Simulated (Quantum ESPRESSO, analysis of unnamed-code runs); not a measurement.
# Vibrations at H_i in LiBr (Fm-3m) from displaced atoms (Quantum ESPRESSO)

Aim: the highest vibrational modes at H_i in LiBr (Fm-3m), charge +1, from forces under small displacements. Model: a cell of 54 host atoms with 1 H put in.

Calculated with Quantum ESPRESSO 7.5; Quantum ESPRESSO plane-wave DFT, PBE, PseudoDojo 0.4.1 SR PBE standard potentials; relaxation and finite-displacement force constants of a defect supercell.

**1. The starting structure**

The cell holds 55 atoms: 27 Li, 27 Br and 1 H. Cell: a = 11.686 Å, b = 11.686 Å, c = 11.686 Å, α = 60.0°, β = 60.0°, γ = 60.0°. It derives from LiBr. Nearest the centre at fractional (0.417, 0.583, 0.583): H55 at 0.03 Å, Li35 at 1.38 Å, Br28 at 1.38 Å, Br34 at 3.05 Å, Br16 at 3.06 Å, Li47 at 3.07 Å, Li51 at 3.08 Å, Li29 at 3.08 Å. The cell carries charge +1.

The host's cell was relaxed beforehand at this level; the supercell's shortest repeat is 11.7 Å, and it is sampled at the zone centre.

**2. Relaxation**

Harmonic modes want a structure without forces; the start is slightly displaced and has no symmetry.

pw.in reads:

```
&CONTROL
  calculation = 'relax'
  prefix = 'pwscf'
  outdir = './tmp'
  pseudo_dir = './pseudo'
  tprnfor = .true.
  disk_io = 'low'
  nstep = 90
  forc_conv_thr = 0.00047
  etot_conv_thr = 0.0001
/
&SYSTEM
  ibrav = 0
  nat = 55
  ntyp = 3
  ecutwfc = 74
  nbnd = 143
  occupations = 'smearing'
  smearing = 'fd'
  degauss = 0.00073499
  tot_charge = 1
  nosym = .true.
/
&ELECTRONS
  conv_thr = 6d-08
  electron_maxstep = 100
  mixing_beta = 0.5
/
&IONS
  ion_dynamics = 'bfgs'
/
ATOMIC_SPECIES
Li     6.9400 Li.upf
Br    79.9040 Br.upf
H      1.0080 H.upf
CELL_PARAMETERS angstrom
   0.0000000000    8.2635144903    8.2635144903
   8.2635144903    0.0000000000    8.2635144903
   8.2635144903    8.2635144903    0.0000000000
ATOMIC_POSITIONS crystal
Li     0.0000212175   -0.0005188348    0.0005210678
Br     0.1661622879    0.1653710004    0.1663457233
Li     0.0007150697   -0.0016085270    0.3350510335
Br     0.1679983071    0.1659828505    0.4995575250
Li    -0.0009667201    0.0009136220    0.6659443935
Br     0.1644002580    0.1681024075    0.8331597127
Li    -0.0011163985    0.3311065991   -0.0012243811
Br     0.1659758973    0.5011831707    0.1650567566
Li    -0.0025961488    0.3313610390    0.3355901635
Br     0.1672144066    0.4996579395    0.4993642207
Li     0.0000670387    0.3314900787    0.6657324062
Br     0.1676307249    0.4975700982    0.8342950271
Li     0.0003025146    0.6653047958    0.0013028372
Br     0.1669261941    0.8331895831    0.1666076546
Li     0.0024142447    0.6667189695    0.3310572990
Br     0.1689591671    0.8312574853    0.4992674582
Li     0.0030896176    0.6649607092    0.6672082218
Br     0.1683461833    0.8327006284    0.8317890791
Li     0.3340641136   -0.0008515230    0.0005088441
Br     0.5000867786    0.1653534204    0.1691911062
Li     0.3328439733    0.0007203787    0.3329816936
Br     0.5003736579    0.1659368722    0.4985747891
Li     0.3323557804   -0.0014249257    0.6697230360
Br     0.4995000245    0.1635499853    0.8350075733
Li     0.3348062822    0.3341421285   -0.0016495449
Br     0.4987427929    0.5005881651    0.1673299133
Li     0.3345546961    0.3313350161    0.3348774938
Br     0.5004860211    0.4992947554    0.5001540015
Li     0.3324908004    0.3341549524    0.6654869357
Br     0.5020537244    0.4991317673    0.8333963737
Li     0.3336534045    0.6657296614    0.0008931796
Br     0.4995696653    0.8348226285    0.1670872000
Li     0.3332873806    0.6636481773    0.3340085826
Br     0.5007541505    0.8309456268    0.4986931606
Li     0.3344669133    0.6640233358    0.6696077875
Br     0.5012001802    0.8330280750    0.8325060041
Li     0.6672774286    0.0006643546   -0.0009845684
Br     0.8318514292    0.1680048402    0.1662722338
Li     0.6659134166    0.0012249121    0.3321724742
Br     0.8351692069    0.1651806670    0.4999286299
Li     0.6659415412    0.0005098240    0.6663189526
Br     0.8344489409    0.1662096889    0.8301639855
Li     0.6677821839    0.3290482873    0.0004212535
Br     0.8325861533    0.5021612111    0.1658790935
Li     0.6662867096    0.3359807555    0.3309236148
Br     0.8317165016    0.5011196167    0.5014973821
Li     0.6669237922    0.3350703716    0.6646394366
Br     0.8330596046    0.4988337306    0.8335141408
Li     0.6672161459    0.6683990301   -0.0028688165
Br     0.8343619518    0.8323289018    0.1673913972
Li     0.6664919413    0.6658244560    0.3329150569
Br     0.8327133057    0.8334089406    0.4999388402
Li     0.6686867995    0.6676489928    0.6631819404
Br     0.8332920063    0.8339869780    0.8314612606
H      0.4138808201    0.5857406693    0.5834798229
K_POINTS gamma
```

The run is started by

```
OMP_NUM_THREADS=1 mpirun -n 4 pw.x -in pw.in > pw.out
```

What it wrote:

```text
[shortened: banners, details of potentials and solvers, and blank lines are left out]
     gamma-point specific algorithms are used
     bravais-lattice index     =            0
     lattice parameter (alat)  =      22.0840  a.u.
     unit-cell volume          =    7615.8955 (a.u.)^3
     number of atoms/cell      =           55
     number of atomic types    =            3
     number of electrons       =       270.00
     number of Kohn-Sham states=          143
     kinetic-energy cutoff     =      74.0000  Ry
     charge density cutoff     =     296.0000  Ry
     scf convergence threshold =      6.0E-08
     mixing beta               =       0.5000
     number of iterations used =            8  plain     mixing
     energy convergence thresh.=      1.0E-04
     force convergence thresh. =      4.7E-04
     Exchange-correlation= PBE
                           (   1   4   3   4   0   0   0)
     nstep                     =           90
     crystal axes: (cart. coord. in units of alat)
               a(1) = (   0.000000   0.707107   0.707107 )
               a(2) = (   0.707107   0.000000   0.707107 )
               a(3) = (   0.707107   0.707107   0.000000 )
     PseudoPot. # 1 for Li read from file:
     Li.upf
     Pseudo is Norm-conserving, Zval =  3.0
     PseudoPot. # 2 for Br read from file:
     Br.upf
     Pseudo is Norm-conserving + core correction, Zval =  7.0
     PseudoPot. # 3 for H  read from file:
     H.upf
     Pseudo is Norm-conserving, Zval =  1.0
     atomic species   valence    mass     pseudopotential
     Li                3.00     6.94000     Li( 1.00)
     Br                7.00    79.90400     Br( 1.00)
     H                 1.00     1.00800     H ( 1.00)
     No symmetry found
     site n.     atom                  positions (alat units)
         1        Li     tau(   1) = (   0.0000016   0.0003835  -0.0003519  )
         2        Br     tau(   2) = (   0.2345591   0.2351187   0.2344294  )
         3        Li     tau(   3) = (   0.2357795   0.2374225  -0.0006318  )
         4        Br     tau(   4) = (   0.4706081   0.4720333   0.2361603  )
[...]
number of k points=     1  Fermi-Dirac smearing, width (Ry)=  0.0007
                       cart. coord. in units 2pi/alat
        k(    1) = (   0.0000000   0.0000000   0.0000000), wk =   2.0000000
     Dense  grid:   327515 G-vectors     FFT dimensions: ( 125, 125, 125)
     starting charge     270.8763, renormalised to     270.0000
     Self-consistent Calculation
     iteration #  1     ecut=    74.00 Ry     beta= 0.50
     total energy              =   -1245.67921572 Ry
     estimated scf accuracy    <       0.66100696 Ry
     iteration #  2     ecut=    74.00 Ry     beta= 0.50
     total energy              =   -1245.80816312 Ry
     estimated scf accuracy    <       0.06210446 Ry
     iteration #  3     ecut=    74.00 Ry     beta= 0.50
     total energy              =   -1245.82172411 Ry
     estimated scf accuracy    <       0.01326591 Ry
[...]
estimated scf accuracy    <       0.00000745 Ry
     iteration #  7     ecut=    74.00 Ry     beta= 0.50
     total energy              =   -1245.82513394 Ry
     estimated scf accuracy    <       0.00000158 Ry
     iteration #  8     ecut=    74.00 Ry     beta= 0.50
     total energy              =   -1245.82513433 Ry
     estimated scf accuracy    <       0.00000009 Ry
     iteration #  9     ecut=    74.00 Ry     beta= 0.50
     End of self-consistent calculation
          k = 0.0000 0.0000 0.0000 ( 40966 PWs)   bands (ev):
   -43.5584 -43.0224 -42.7717 -42.7664 -42.7136 -42.6961 -42.2813 -42.2728
   -42.2656 -42.2392 -42.2363 -42.2349 -42.2309 -42.2293 -42.2290 -42.2256
   -42.2256 -42.2180 -42.2164 -42.2106 -42.2100 -42.2038 -42.1942 -42.1803
   -42.1779 -42.1634 -42.1375 -15.1311 -11.3024 -11.0982 -11.0929 -11.0694
[...]
the Fermi energy is     3.2557 ev
!    total energy              =   -1245.82513438 Ry
     estimated scf accuracy    <       0.00000001 Ry
     smearing contrib. (-TS)   =       0.00000000 Ry
     internal energy E=F+TS    =   -1245.82513438 Ry
     The total energy is F=E-TS. E is the sum of the following terms:
     one-electron contribution =    -242.13613921 Ry
     hartree contribution      =     177.84228276 Ry
     xc contribution           =    -372.84631739 Ry
     ewald contribution        =    -808.68496053 Ry
     convergence has been achieved in   9 iterations
     Forces acting on atoms (cartesian axes, Ry/au):
     atom    1 type  1   force =     0.00020343    0.00011503   -0.00024115
     atom    2 type  2   force =     0.00187641    0.00013468    0.00052258
     atom    3 type  1   force =    -0.00381358   -0.00440233    0.00005466
     atom    4 type  2   force =    -0.00019772   -0.00089721   -0.00044147
[...]
Total force =     0.187700     Total SCF correction =     0.000297
     BFGS Geometry Optimization
     Energy error            =      3.5E-02 Ry
     Gradient error          =      1.5E-01 Ry/Bohr
     number of scf cycles    =   1
     number of bfgs steps    =   0
     energy             new  =   -1245.8251343776 Ry
     new trust radius        =       0.1459033988 bohr
     new conv_thr            =       0.0000000600 Ry
ATOMIC_POSITIONS (crystal)
Li               0.0000106656       -0.0005237257        0.0005389857
Br               0.1661232519        0.1654435009        0.1663933836
Li               0.0006979688       -0.0015879261        0.3347862192
Br               0.1679617748        0.1659911118        0.4995366021
[...]
Self-consistent Calculation
[...]
k = 0.0000 0.0000 0.0000 ( 40966 PWs)   bands (ev):
[...]
the Fermi energy is     4.8848 ev
!    total energy              =   -1245.98196799 Ry
[...]
convergence has been achieved in   6 iterations
     Forces acting on atoms (cartesian axes, Ry/au):
[...]
Total force =     0.001972     Total SCF correction =     0.000008
[...]
number of scf cycles    =  66
     number of bfgs steps    =  65
     energy             old  =   -1245.9819617820 Ry
     energy             new  =   -1245.9819679925 Ry
     CASE: energy            _new < energy            _old
     new trust radius        =       0.0108253898 bohr
[...]
ATOMIC_POSITIONS (crystal)
[...]
Self-consistent Calculation
     iteration #  1     ecut=    74.00 Ry     beta= 0.50
     total energy              =   -1245.98197596 Ry
     estimated scf accuracy    <       0.00000461 Ry
     iteration #  2     ecut=    74.00 Ry     beta= 0.50
     total energy              =   -1245.98197667 Ry
     estimated scf accuracy    <       0.00000074 Ry
     iteration #  3     ecut=    74.00 Ry     beta= 0.50
     total energy              =   -1245.98197678 Ry
     estimated scf accuracy    <       0.00000014 Ry
     iteration #  4     ecut=    74.00 Ry     beta= 0.50
     total energy              =   -1245.98197679 Ry
     estimated scf accuracy    <       0.00000001 Ry
     iteration #  5     ecut=    74.00 Ry     beta= 0.50
     total energy              =   -1245.98197679 Ry
     estimated scf accuracy    <          1.2E-09 Ry
     iteration #  6     ecut=    74.00 Ry     beta= 0.50
     End of self-consistent calculation
          k = 0.0000 0.0000 0.0000 ( 40966 PWs)   bands (ev):
   -42.4482 -42.4369 -42.4169 -42.4104 -42.3946 -42.3943 -42.3657 -42.3436
   -42.3390 -42.3372 -42.3357 -42.3322 -42.3315 -42.3300 -42.3294 -42.3250
   -42.3230 -42.3006 -42.3004 -42.2996 -42.2991 -42.2987 -42.2985 -42.2985
   -42.2980 -42.2536 -42.2523 -12.2372 -11.5571 -11.3294 -11.0901 -11.0671
[...]
the Fermi energy is     4.8839 ev
!    total energy              =   -1245.98197679 Ry
     estimated scf accuracy    <          1.4E-10 Ry
     smearing contrib. (-TS)   =       0.00000000 Ry
     internal energy E=F+TS    =   -1245.98197679 Ry
     The total energy is F=E-TS. E is the sum of the following terms:
     one-electron contribution =    -243.73451780 Ry
     hartree contribution      =     178.83625696 Ry
     xc contribution           =    -372.89384376 Ry
     ewald contribution        =    -808.18987220 Ry
     convergence has been achieved in   6 iterations
     Forces acting on atoms (cartesian axes, Ry/au):
     atom    1 type  1   force =    -0.00014488    0.00004537   -0.00006846
     atom    2 type  2   force =     0.00002129   -0.00017429    0.00026359
     atom    3 type  1   force =     0.00006555    0.00008091   -0.00007804
     atom    4 type  2   force =     0.00029132    0.00007556    0.00017045
[...]
Total force =     0.001882     Total SCF correction =     0.000021
     Energy error            =      8.8E-06 Ry
     Gradient error          =      4.3E-04 Ry/Bohr
     bfgs converged in  67 scf cycles and  66 bfgs steps
     (criteria: energy <  1.0E-04 Ry, force <  4.7E-04 Ry/Bohr)
     End of BFGS Geometry Optimization
     Final energy             =   -1245.9819767922 Ry
Begin final coordinates
ATOMIC_POSITIONS (crystal)
Li               0.0007942760       -0.0011361804        0.0013762545
Br               0.1660216698        0.1581832111        0.1736449318
Li              -0.0123096190        0.0122658331        0.3196859916
Br               0.1660733405        0.1581052034        0.5041755344
[...]
End final coordinates
   JOB DONE.
```

Run time: 70 min. Hardware: 4 MPI ranks of Intel Xeon Platinum 8259CL at 2.50GHz (Skylake/Cascade Lake), shared host; peak memory 1.5 GiB; 4.7 h of CPU time.

Step by step (22 of 67):

```tsv
step	energy less that of the first step (eV)
0	0.0000
3	-1.1397
6	-1.5548
9	-1.6709
13	-1.7162
16	-1.7342
19	-1.7708
22	-1.8187
25	-1.8904
28	-1.9614
31	-2.0244
35	-2.0910
38	-2.1079
41	-2.1178
44	-2.1257
47	-2.1279
50	-2.1299
53	-2.1307
57	-2.1321
60	-2.1326
63	-2.1335
66	-2.1339
```

The atoms that moved most (Å):

```tsv
atom	dx	dy	dz	length
H55	-0.073	-1.285	-0.001	1.287
Li35	0.309	0.276	0.011	0.415
Li33	-0.267	-0.293	0.024	0.397
Br16	-0.197	0.228	-0.006	0.301
Li5	0.235	0.045	-0.001	0.240
Li3	-0.012	-0.235	0.007	0.235
Li47	0.031	0.230	-0.018	0.233
Li45	-0.208	0.003	-0.020	0.209
```

From the first step to the last the energy fell by 2.134 eV, and the largest move was 1.29 Å (H55).

**3. Displaced atoms**

Forces at +u and −u give one row of force constants by a central difference; the threshold is tighter, since small differences of forces are read.

5 atoms, the light atom and those nearest to it (Br16, Br28, Li33, Li35 and H55) are moved by ±0.015 Å along x, y and z, one at a time: 30 runs. The first:

pw.in reads:

```
&CONTROL
  calculation = 'scf'
  prefix = 'pwscf'
  outdir = './tmp'
  pseudo_dir = './pseudo'
  tprnfor = .true.
  disk_io = 'low'
/
&SYSTEM
  ibrav = 0
  nat = 55
  ntyp = 3
  ecutwfc = 74
  nbnd = 143
  occupations = 'smearing'
  smearing = 'fd'
  degauss = 0.00073499
  tot_charge = 1
  nosym = .true.
/
&ELECTRONS
  conv_thr = 1d-09
  electron_maxstep = 100
  mixing_beta = 0.5
  startingpot = 'file'
  startingwfc = 'file'
/
ATOMIC_SPECIES
Li     6.9400 Li.upf
Br    79.9040 Br.upf
H      1.0080 H.upf
CELL_PARAMETERS angstrom
   0.0000000000    8.2635144903    8.2635144903
   8.2635144903    0.0000000000    8.2635144903
   8.2635144903    8.2635144903    0.0000000000
ATOMIC_POSITIONS crystal
Li     0.0007942760   -0.0011361804    0.0013762545
Br     0.1660216698    0.1581832111    0.1736449318
[... 9 atom lines left out ...]
Br     0.1691111480    0.4970532491    0.8379246915
[... 3 atom lines left out ...]
Br     0.1933628544    0.8061161177    0.5024044320
[... 11 atom lines left out ...]
Br     0.4858429862    0.5135294801    0.5012975461
[... 5 atom lines left out ...]
Br     0.5026655443    0.8305889338    0.5042496741
Li     0.3331034093    0.6667018767    0.7043599503
[... 19 atom lines left out ...]
H      0.3404845093    0.6590603613    0.5013451254
K_POINTS gamma
```

What it wrote:

```text
[shortened: banners, details of potentials and solvers, and blank lines are left out]
[banner, memory and clock lines left out]
     gamma-point specific algorithms are used
     bravais-lattice index     =            0
     lattice parameter (alat)  =      22.0840  a.u.
     unit-cell volume          =    7615.8955 (a.u.)^3
     number of atoms/cell      =           55
     number of atomic types    =            3
     number of electrons       =       270.00
     number of Kohn-Sham states=          143
     kinetic-energy cutoff     =      74.0000  Ry
     charge density cutoff     =     296.0000  Ry
     scf convergence threshold =      1.0E-09
     mixing beta               =       0.5000
     number of iterations used =            8  plain     mixing
     Exchange-correlation= PBE
                           (   1   4   3   4   0   0   0)
     crystal axes: (cart. coord. in units of alat)
               a(1) = (   0.000000   0.707107   0.707107 )
[...]
The initial density is read from file :
     ./tmp/pwscf.save/charge-density
     Self-consistent Calculation
     iteration #  1     ecut=    74.00 Ry     beta= 0.50
     total energy              =   -1245.97871927 Ry
     estimated scf accuracy    <       0.01155444 Ry
     iteration #  2     ecut=    74.00 Ry     beta= 0.50
[...]
total energy              =   -1245.98194103 Ry
     estimated scf accuracy    <          1.3E-09 Ry
     iteration #  9     ecut=    74.00 Ry     beta= 0.50
[...]
k = 0.0000 0.0000 0.0000 ( 40966 PWs)   bands (ev):
   -42.4540 -42.4342 -42.4195 -42.4131 -42.3918 -42.3903 -42.3655 -42.3460
[...]
the Fermi energy is     4.8828 ev
!    total energy              =   -1245.98194103 Ry
     estimated scf accuracy    <          6.5E-11 Ry
[...]
convergence has been achieved in   9 iterations
     Forces acting on atoms (cartesian axes, Ry/au):
     atom    1 type  1   force =    -0.00017718    0.00004064   -0.00006841
[...]
Total force =     0.004327     Total SCF correction =     0.000017
```

Wall time 75 s (4 MPI ranks); peak memory 1.5 GiB; 5 min of CPU time.

Force on H55 when it is itself moved (eV/Å):

```tsv
move	Fx	Fy	Fz
−x	0.0430	-0.0060	-0.0014
+x	-0.0426	0.0142	-0.0014
−y	-0.0099	0.0469	-0.0014
+y	0.0103	-0.0385	-0.0014
−z	0.0001	0.0042	0.0217
+z	0.0001	0.0042	-0.0245
```

The 30 runs took 33 min together.

**4. The modes**

The force constants among the moved atoms are symmetrised, corrected on the diagonal by the sum over all atoms, weighted by the masses and diagonalised.

Frequencies (cm⁻¹): 41, 64, 66, 70, 73, 144, 146, 205, 250, 260, 267, 286, 647, 772, 986.

The highest, neighbours within 1.3 cm⁻¹ together:

```tsv
mode (cm⁻¹)	modes	mostly on	share
986	1	H55	0.98
772	1	H55	0.98
647	1	H55	0.99
286	1	2 Li atoms	1.00
267	1	2 Li atoms	1.00
260	1	2 Li atoms	0.98
250	1	2 Li atoms	0.98
205	1	2 Br atoms	1.00
```

With one mass changed (modes that lie mostly on that atom and can be followed):

```tsv
atom	new mass (u)	mode (cm⁻¹)	with the new mass (cm⁻¹)	old over new
H55	2.014	986	706	1.396
H55	2.014	772	551	1.401
H55	2.014	647	460	1.408
```

**5. Results**

| Property | Result |
| --- | --- |
| atoms displaced | 5 |
| highest modes | 986, 772, 647, 286 cm⁻¹ |
| highest mode lies on | H55, share 0.98 |

In words: The highest mode lies at 986 cm⁻¹, with a share of 0.98 on H55. In the relaxed cell the nearest neighbours of H55 are Br28 at 1.70 Å, Br16 at 1.71 Å and Li33 at 2.37 Å. A mass of 2.01 u on H55 moves the 986 cm⁻¹ mode to 706 cm⁻¹, a ratio of 1.396 against 1.414 for the atom alone on a fixed wall. The host's spectrum isn't part of this session; modes inside it are discrete here only because the other atoms are held. The runs told in this session's steps took 1.7 h of wall time together, on 4 MPI ranks. Limits: harmonic modes at zero temperature, one cell at the zone centre, and PBE's own bond lengths, which move frequencies by a few per cent; hydrogen in a bridge or a short hydrogen bond is strongly anharmonic, and modes on the outer displaced atoms depend on the cut.

[Logs are printed without paths, hosts, clocks, repeated set-up lines and the standing remarks that a program may print on its own settings, such as how far it seeks lower states.]

[Hosts, paths, dates, database ids (printed as entryN), source tags and the programs' standing remarks are cut or masked in the printed files.]
